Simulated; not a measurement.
# The substitutional impurity Na_B in BP (F-43m) at charge +1, part 2 of 2

Aim: the structure, spin and electronic states of Na_B in BP (F-43m) with charge +1. The model is a cell of 54 host atoms with 1 B taken out and 1 Na put in.

Plane-wave PAW DFT, r2SCAN; relaxation and single points of a defect supercell at fixed charge in a uniform background.

So far: Set-up; Relaxing the atoms, r2SCAN.

### Step 3. Single point

Level of this step: plane-wave PAW DFT, r2SCAN; single point of a charged defect supercell on the structure relaxed with r2SCAN; PAW set soft_1.

This run also reports how far each state near the gap is spread, and the spin density at the nuclei.

The input, qp1_M1.point/input.yaml:

```yaml
crystal:
  checkpoint: "../qp1_M1.relax.run"
  host: checkpoint
total_charge: 1
basis:
  ecutwfc: 500
  xc_grid: 2
hamiltonian:
  xc: r2scan
  pseudopotentials: { kind: paw, paw: { folder: soft_1 } }
kpoints:
  mp_grid: { grid: [2, 2, 2], shift: [0.5, 0.5, 0.5] }
magnetization:
  spin_polarized: true
  initial_magnetization: 1
  spin_locking: { lock_magnetization: hard }
scf:
  occupations: { method: fixed }
  max_iter: 60
output:
  forces: true
  eigenvalues: true
  charged_corrections:
    epsilon: 9.31
    static_epsilon: 9.42
    defect_position: [0.666667, 0.333333, 0.666667]
  eigenstates: { localisation: true }
  populations: true
  efg: {}
  band_densities: [{ bands: [v1, v1] }, { bands: [c1, c1] }]
  write_density: true
  write_potential: true
  volumetric_format: npy
  elf: true
checkpoint:
  read: "../qp1_M1.relax.run"
  write: "../qp1_M1.point.run"
  compress: false
  write_wavefunctions: false
  write_every: 100000
```

On the command line:

```console
> dft run input.yaml --threads 4 --pin off --max-ram 7536MiB --backend cpu --events-out ev --progress --plain --runs-dir out
```

Numbers of over 12 decimals in the logs are rounded to 6 here.

Log:

```text
[...]
crystal.checkpoint: the structure is that of <dir>, a `relax` run, at its step 12: its result, under r2scan at a charge of 1 e; 54 atoms read, 0 with a starting moment; crystal.structure_sha256 for this input is
[...]
Crystal: 54 atoms, lattice volume = 630.129 Å³
Basis set: ecut = 500 eV, 16049 PW (Γ), exchange–correlation on 144×144×144 points (8 copies of the dense FFT grid, shifted against one another)
Bands: 165, of which v1, the nominal top of the filled ones, is band 111 counted from 1 (110 counted from 0)
Symmetry: 1 space group operations
[...]
k-points: 4 of 8 (time reversal used)
[...]
Stability of the state it starts from, as read at its close in the collinear treatment: not read, because the mixer in use, unlike msr1, does not test its closes by its own steps (another_mixer); its run was given moments
Starting moments: Σ|m| = 1 μB on 54 of 54 sites; this step starts from the density that it was given
[...]
SCF iter   1: F=—  HF=-26085.758154 eV  |F-HF|=—  |Δ(HF+E_count)|=         —  Δρ=2.21e-7 (↑2.21e-7 ↓2.11e-7)  dr2=1.03e-9  dr2_τ=4.78e-12  dr2_m=4.87e-12  M=1.000 μB ∫|m|=1.105 μB  β_m=1.20  ethr=1.48e-12  ⟨swp⟩=3.5  Hψ=3109  notcnv=0
[...]
SCF iter   2: F=-26085.758154 eV  HF=-26085.758154 eV  |F-HF|=2.95e-10  |Δ(HF+E_count)|=  2.40e-10  Δρ=1.67e-7 (↑1.67e-7 ↓1.63e-7)  dr2=5.80e-10  dr2_τ=2.79e-12  dr2_m=8.98e-13  M=1.000 μB ∫|m|=1.105 μB  ethr=1.00e-12  ⟨swp⟩=7.0  Hψ=5225  notcnv=0
SCF 1 converged in 2 iterations: F = -26085.758154 eV  dr2 = 5.80e-10
[...]
this state was not tested for a lower state beside it, because the mixer in use, unlike msr1, does not test its closes by its own steps (another_mixer; see scf.mixing.algorithm and scf.lower_state_search)
SCF converged after 2 iterations
Magnetization: 1.0000 μB (111.0000 up, 110.0000 down)
Absolute magnetization: 1.1076 μB (∫|ρ↑−ρ↓|, with the PAW one-centre terms)
[...]
Per-site moments (μB) at R_I (Å): [(-6.436801462135758e-5, 0.806763), (0.011307, 0.808228), (-0.000134471, 0.808067), [... 51 left out ...]
Free energy (F): -26085.758154 eV
[...]
Internal energy: -26085.758154 eV  (E = F + TS)
E sigma→0 (E₀):  -26085.758154 eV
Fermi energy:    9.829216 (↑ 9.829216, ↓ 9.525499) eV
[...]
--- Forces (eV/Å), atoms counted from 1 ---
  atom   1  B      0.00066362    -0.00025555    -0.00045054
  atom   2  P     -0.00380739    -0.00066275    -0.00306128
  [... 19 atoms left out ...]
  atom  22  P      0.00351290     0.00012659     0.00126554
  [... 1 atom left out ...]
  atom  24  P     -0.00186851     0.00139020    -0.00023795
  [... 3 atoms left out ...]
  atom  28  P      0.00235099    -0.00537300    -0.00250148
  atom  29  B     -0.00018016     0.00008310     0.00006932
  [... 10 atoms left out ...]
  atom  40  P     -0.00010272    -0.00092249     0.00499259
  atom  41  B      0.00046937     0.00016301    -0.00044129
  [... 1 atom left out ...]
  atom  43  B     -0.00193262    -0.00203560     0.00105568
  [... 1 atom left out ...]
  atom  45  B     -0.00026093    -0.00134686    -0.00114503
  [... 1 atom left out ...]
  atom  47  Na     0.00008523     0.00061185    -0.00250454
  [... 5 atoms left out ...]
  atom  53  B     -0.00120519     0.00111747    -0.00198281
  [... 1 atom left out ...]
  max |Σ_I F_I| component: 1.48e-3 eV/Å
--- PAW observables at the nuclei: V_zz in 10²¹ V/m², potentials from the cell's mean, atoms counted from 1 ---
  [... 42 lines on atoms farther from the defect left out ...]
  atom  22  P  V_zz =    -4.470246   η = 0.0448   by run symmetry: allowed
            electrostatic potential = -1496.187049 V   contact ρ = 16086.239563 e/Å³   contact ρ_s (e/Å³): all electrons +1.079635, valence +1.006736
  [... 2 lines on atoms farther from the defect left out ...]
  atom  24  P  V_zz =    -1.184098   η = 0.9081   by run symmetry: allowed
[...]
atom  28  P  V_zz =    +1.730469   η = 0.8218   by run symmetry: allowed
[...]
atom  29  B  V_zz =    -0.203370   η = 0.0815   by run symmetry: allowed
[...]
atom  40  P  V_zz =    -0.936848   η = 0.9625   by run symmetry: allowed
[...]
atom  41  B  V_zz =    -0.187910   η = 0.1336   by run symmetry: allowed
[...]
atom  43  B  V_zz =    +0.201156   η = 0.6928   by run symmetry: allowed
[...]
atom  45  B  V_zz =    -0.200264   η = 0.0799   by run symmetry: allowed
[...]
atom  47  Na V_zz =    +0.160146   η = 0.9880   by run symmetry: allowed
[...]
atom  53  B  V_zz =    +0.193105   η = 0.4757   by run symmetry: allowed
[...]
--- Charged-cell corrections in eV (Makov–Payne, q = +1.000 e, ε = 9.310 of the electrons, 9.420 with the ions) ---
[...]
E_corr1          = +0.260537  (monopole, q²α_M/2εL)
  F Makov-Payne    = n/a  (the rows are of the electrons' constant alone; dft place-levels tells what screens the charge)
[...]
--- Band table (eV; the first three rows and the last of 8) ---
[...]
[... further k-points left out ...]
--- Löwdin populations: 54 sites ---
  site symbol       q [e]    m [muB]
     0      B      3.6307     0.0006
     1      P      4.2394     0.0072
  [... 19 atoms left out ...]
    21      P      4.6782     0.2257
  [... 1 atom left out ...]
    23      P      4.5247     0.1731
  [... 3 atoms left out ...]
    27      P      4.5107     0.0446
    28      B      3.6231     0.0194
  [... 10 atoms left out ...]
    39      P      4.5299     0.2178
    40      B      3.6217     0.0090
  [... 1 atom left out ...]
    42      B      3.6540     0.0008
  [... 1 atom left out ...]
    44      B      3.6228     0.0167
  [... 1 atom left out ...]
    46     Na      8.2991    -0.0014
  [... 5 atoms left out ...]
    52      B      3.6543     0.0061
  [... 1 atom left out ...]
  spilling = 0.008304 (of n_electrons = 221.000000)
--- Band densities, each state counted as filled ---
  window                                       electrons  max residual (eV)  cut levels
  bands: [v1, v1]                    1.000000 + 1.000000             5.9e-6           0
  bands: [c1, c1]                    1.000000 + 1.000000             1.3e-5           0
```

Wall time 24 s (4 threads of Intel Xeon 6975P-C (Granite Rapids), shared host); peak memory 3.1 GiB; 93 s of CPU time.

States next to the filling edge at the first k-point, on the run's own zero (eigenstates.tsv). The participation number counts the atoms that a state is spread over, of 54; bands count from 0.

```csv
spin,band,energy (eV),occupation,participation,largest share on,share
down,104,7.931,1.00,45.7,P30,0.04
down,105,7.934,1.00,45.8,P22,0.04
down,106,7.946,1.00,42.0,P48,0.04
down,107,8.697,1.00,41.2,P28,0.04
down,108,8.706,1.00,41.3,P48,0.04
down,109,9.525,1.00,8.7,P22,0.30
down,110,10.077,0.00,16.8,P28,0.18
down,111,10.128,0.00,15.3,P40,0.18
down,112,11.204,0.00,46.9,P28,0.04
down,113,11.218,0.00,47.3,P40,0.04
down,114,11.257,0.00,51.1,P50,0.03
up,105,7.907,1.00,43.4,P22,0.04
up,106,7.918,1.00,45.3,P42,0.04
up,107,8.655,1.00,40.5,P40,0.04
up,108,8.670,1.00,40.8,P28,0.04
up,109,9.189,1.00,9.8,P22,0.28
up,110,9.829,1.00,16.7,P40,0.16
up,111,9.941,0.00,15.6,P28,0.20
up,112,11.190,0.00,47.4,P28,0.04
up,113,11.194,0.00,47.5,P40,0.03
up,114,11.228,0.00,51.5,P50,0.03
up,115,11.514,0.00,43.9,P42,0.04
```

Under r2SCAN at the first k-point of a 2×2×2 shifted mesh, the highest filled state is spin up, spread over 17 of 54 atoms, and the lowest empty one, 0.11 eV above it, is spin up, spread over 16 of 54 atoms.

Löwdin populations of the atoms near the centre, and their excess over far atoms of the same element, which can also hold differences between inequivalent host sites (the log counts sites from 0):

| atom | distance from the centre (Å) | electrons | excess |
| --- | --- | --- | --- |
| Na47 | 0.75 | 8.299 | - |
| P22 | 1.93 | 4.678 | 0.414 |
| P28 | 2.45 | 4.511 | 0.247 |
| P24 | 2.46 | 4.525 | 0.261 |
| P40 | 2.46 | 4.530 | 0.266 |
| B29 | 3.17 | 3.623 | -0.005 |
| B45 | 3.18 | 3.623 | -0.006 |
| B41 | 3.18 | 3.622 | -0.007 |

The largest moments in the atoms' spheres: P22 0.07, P40 0.07, P24 0.05, P4 0.02, B29 0.02, P28 0.02 μB.

Isotropic hyperfine couplings from the contact spin densities (Fermi contact term with core polarisation, no dipolar part), the largest:

```
atom  isotope  distance from the centre (Å)  contact spin density (e/Å³)  A (MHz)
 P22      31P                          1.93                         1.08    289.8
 P40      31P                          2.46                        0.570    152.9
 P24      31P                          2.46                        0.449    120.5
  P4      31P                          4.90                        0.170     45.5
 P32      31P                          4.94                        0.163     43.9
 P20      31P                          4.90                        0.148     39.6
 P16      31P                          4.94                        0.139     37.4
Na47     23Na                          0.75                        0.197     34.5
 P54      31P                          3.77                        0.112     30.0
 P28      31P                          2.45                        0.109     29.1
```

Spin density in the ac plane at fractional y = 0.333, through the centre, with atoms of B and Na within 0.45 Å of it.

Ten even steps from '0' (-0.003 e/Å³) to '9' (0.077 e/Å³), each cell a mean:
```
000000000000000000000000000
000000000000011100000000000
000000000000012321000000000
000000000000001221000000000
000000000000000111000000000
000000000000000000000000000
000000000100011100010000000
011100111110013321000010000
011111122111014763100122100
001111122101002896200123200
000011011100100376310023310
000000000000010013210012210
000000000000001000000000100
000000000000000000000000000
000000000000000001100000000
011000000000000111110000000
133210000000000122100000000
023321000000000122100000000
001110000000000011100000000
000000110000000111000000000
000000121000000111000000000
000000233100000011100000000
000000133200000001100000000
000000001000000000000000000
```
Columns run along a (9.6 Å), rows up along c (9.6 Å). Atoms in or near the plane, at fractional coordinates: B at (0.00, 0.00), B at (0.00, 0.33), B at (0.01, 0.66), B at (0.33, 0.00), B at (0.33, 0.33), B at (0.34, 0.67), B at (0.66, 0.01), B at (0.67, 0.34), Na at (0.70, 0.70).

Valence density in the ac plane at fractional y = 0.333, through the centre, with atoms of B and Na within 0.45 Å of it. It is the smooth field of the valence electrons, not physical close to the nuclei.

Values in e/Å³, 13 rows by 16 columns, each cell a mean:
```
 1  1  1  1  1  1  1  1  1  1  1  1  1  1  1  1
 0  0  0  1  1  0  0  0  0  0  0  0  0  1  1  1
 0  0  0  0  1  0  0  0  0  0  1  1  0  0  1  1
 1  0  0  0  1  1  0  0  0  0  3 10  2  0  0  1
 1  1  1  0  1  1  1  1  0  0  0  2  1  0  0  1
 1  0  1  1  1  1  0  1  1  1  0  0  0  0  0  1
 0  0  0  0  1  0  0  0  0  1  0  0  0  0  0  1
 0  0  0  0  1  1  0  0  0  1  1  0  0  0  0  1
 1  1  0  0  1  1  1  0  0  1  1  1  0  0  0  1
 1  1  1  1  1  1  1  1  1  1  1  1  1  1  1  1
 0  0  0  1  1  0  0  0  0  1  0  0  0  0  1  1
 0  0  0  0  1  0  0  0  0  1  1  0  0  0  0  1
 1  0  0  0  1  1  0  0  0  1  1  1  0  0  0  1
```
Columns run along a (9.6 Å), rows up along c (9.6 Å). Atoms in or near the plane, at fractional coordinates: B at (0.00, 0.00), B at (0.00, 0.33), B at (0.01, 0.66), B at (0.33, 0.00), B at (0.33, 0.33), B at (0.34, 0.67), B at (0.66, 0.01), B at (0.67, 0.34), Na at (0.70, 0.70).

ELF in the ac plane at fractional y = 0.333, through the centre, with atoms of B and Na within 0.45 Å of it. It is the smooth field of the valence electrons, not physical close to the nuclei.

Values, 13 rows by 16 columns, each cell a mean:
```
0.29 0.78 0.80 0.71 0.82 0.38 0.59 0.80 0.66 0.80 0.53 0.43 0.84 0.73 0.79 0.72
0.54 0.48 0.70 0.57 0.70 0.64 0.40 0.59 0.73 0.68 0.52 0.38 0.59 0.69 0.58 0.75
0.45 0.09 0.21 0.66 0.86 0.63 0.17 0.10 0.25 0.16 0.20 0.20 0.10 0.39 0.79 0.82
0.43 0.37 0.22 0.43 0.55 0.42 0.40 0.33 0.37 0.16 0.39 0.49 0.33 0.14 0.53 0.52
0.14 0.73 0.76 0.70 0.72 0.21 0.52 0.82 0.81 0.81 0.33 0.34 0.32 0.19 0.67 0.51
0.62 0.58 0.78 0.57 0.74 0.70 0.54 0.77 0.65 0.73 0.84 0.33 0.08 0.49 0.75 0.76
0.51 0.23 0.29 0.68 0.80 0.60 0.21 0.24 0.56 0.79 0.80 0.46 0.09 0.42 0.76 0.70
0.60 0.24 0.11 0.45 0.71 0.63 0.31 0.12 0.34 0.67 0.67 0.45 0.14 0.18 0.56 0.71
0.16 0.59 0.51 0.64 0.53 0.09 0.52 0.64 0.60 0.67 0.18 0.31 0.67 0.54 0.68 0.32
0.46 0.74 0.83 0.64 0.84 0.61 0.58 0.86 0.67 0.75 0.75 0.49 0.82 0.76 0.69 0.83
0.50 0.32 0.56 0.67 0.71 0.57 0.27 0.39 0.61 0.70 0.69 0.35 0.34 0.61 0.65 0.72
0.51 0.10 0.14 0.60 0.83 0.60 0.20 0.12 0.37 0.76 0.80 0.40 0.07 0.25 0.73 0.84
0.28 0.49 0.37 0.56 0.41 0.21 0.54 0.49 0.54 0.55 0.19 0.38 0.46 0.37 0.56 0.30
```
Columns run along a (9.6 Å), rows up along c (9.6 Å). Atoms in or near the plane, at fractional coordinates: B at (0.00, 0.00), B at (0.00, 0.33), B at (0.01, 0.66), B at (0.33, 0.00), B at (0.33, 0.33), B at (0.34, 0.67), B at (0.66, 0.01), B at (0.67, 0.34), Na at (0.70, 0.70).

From the caveats of place-levels on the r2SCAN run of this state at a 2×2×2 shifted mesh, each cut to its opening words:

- charge +1 (1 μB): it parts from the run at its places by a charge that spreads by about 1.6 Å along one vector (1.4 Å or more is wide), by its potential at epsilon 9.31, taken [...]
- charge +1 (1 μB): its alignment with the host at atomic sites is doubtful: the mean over the far sites moves by -0.1407 eV from their farther parts to their nearer, more than [...]
- charge +1 (1 μB): flagged: stability check not made

### Step 4. Results

* charge: +1
* total moment: 1.00 μB, locked in the input
* energy gained in the first finished relaxation of this state as set up: 8.48 eV, from the randomly displaced start
* largest displacement from the ideal sites: 0.75 Å
* neighbours of Na47: P 2.34, P 2.34, P 2.34, B 2.66, B 2.66, B 2.67, P 2.68 Å
* correction by place-levels, image charge and alignment (r2SCAN): 0.18 eV
* move of Na47 off its site: 0.75 Å
* highest filled state at the first k-point: spin up, spread over 17 of 54 atoms
* lowest empty state at the first k-point: 0.11 eV above it, spin up, spread over 16 of 54 atoms
* largest contact hyperfine coupling: 290 MHz (31P, P22)

**Reading.** At charge +1 the cell relaxes by 8.48 eV from its start (a figure that depends in part on that start) in its first finished relaxation; after the last one (r2SCAN) atoms stand up to 0.75 Å from the ideal sites; at the first k-point the highest filled state is spread over 17 of 54 atoms and the lowest empty one lies 0.11 eV above it. place-levels (r2SCAN) holds charge +1 at 1 μB (lowest) and 3 μB (0.43 eV over the lowest), and puts (+1/0) at 0.37 eV above the valence top, with a gap of 1.41 eV. The energy fell by 8.484 eV from the randomly displaced start; against the sites as typed, Na47 ends farthest off, by 0.75 Å, once the mean shift is taken out. Na47 ends 0.75 Å from where it was put, so the defect's name tells the start alone. Against a neutral run at the same places, place-levels reads the difference in charge as wide (1.62 Å where it is widest against the cell, wide from 1.36 Å); the carrier so read can be that of either run. Keep in mind: r2SCAN makes the gap too small and tends to spread out bound carriers.

[Logs are printed without paths, hosts, clocks, repeated set-up lines and the standing remarks that a program may print on its own settings, such as how far it seeks lower states.]

[Hosts, paths, dates, database ids (printed as entryN), source tags and the programs' standing remarks are cut or masked in the printed files.]

[A defect's name tells the site on which it was built; relaxed atoms can leave that site.]

[For some hosts the program warned that the k-mesh of the response run may be too coarse for force constants and the static dielectric constant; such warnings are not shown here.]
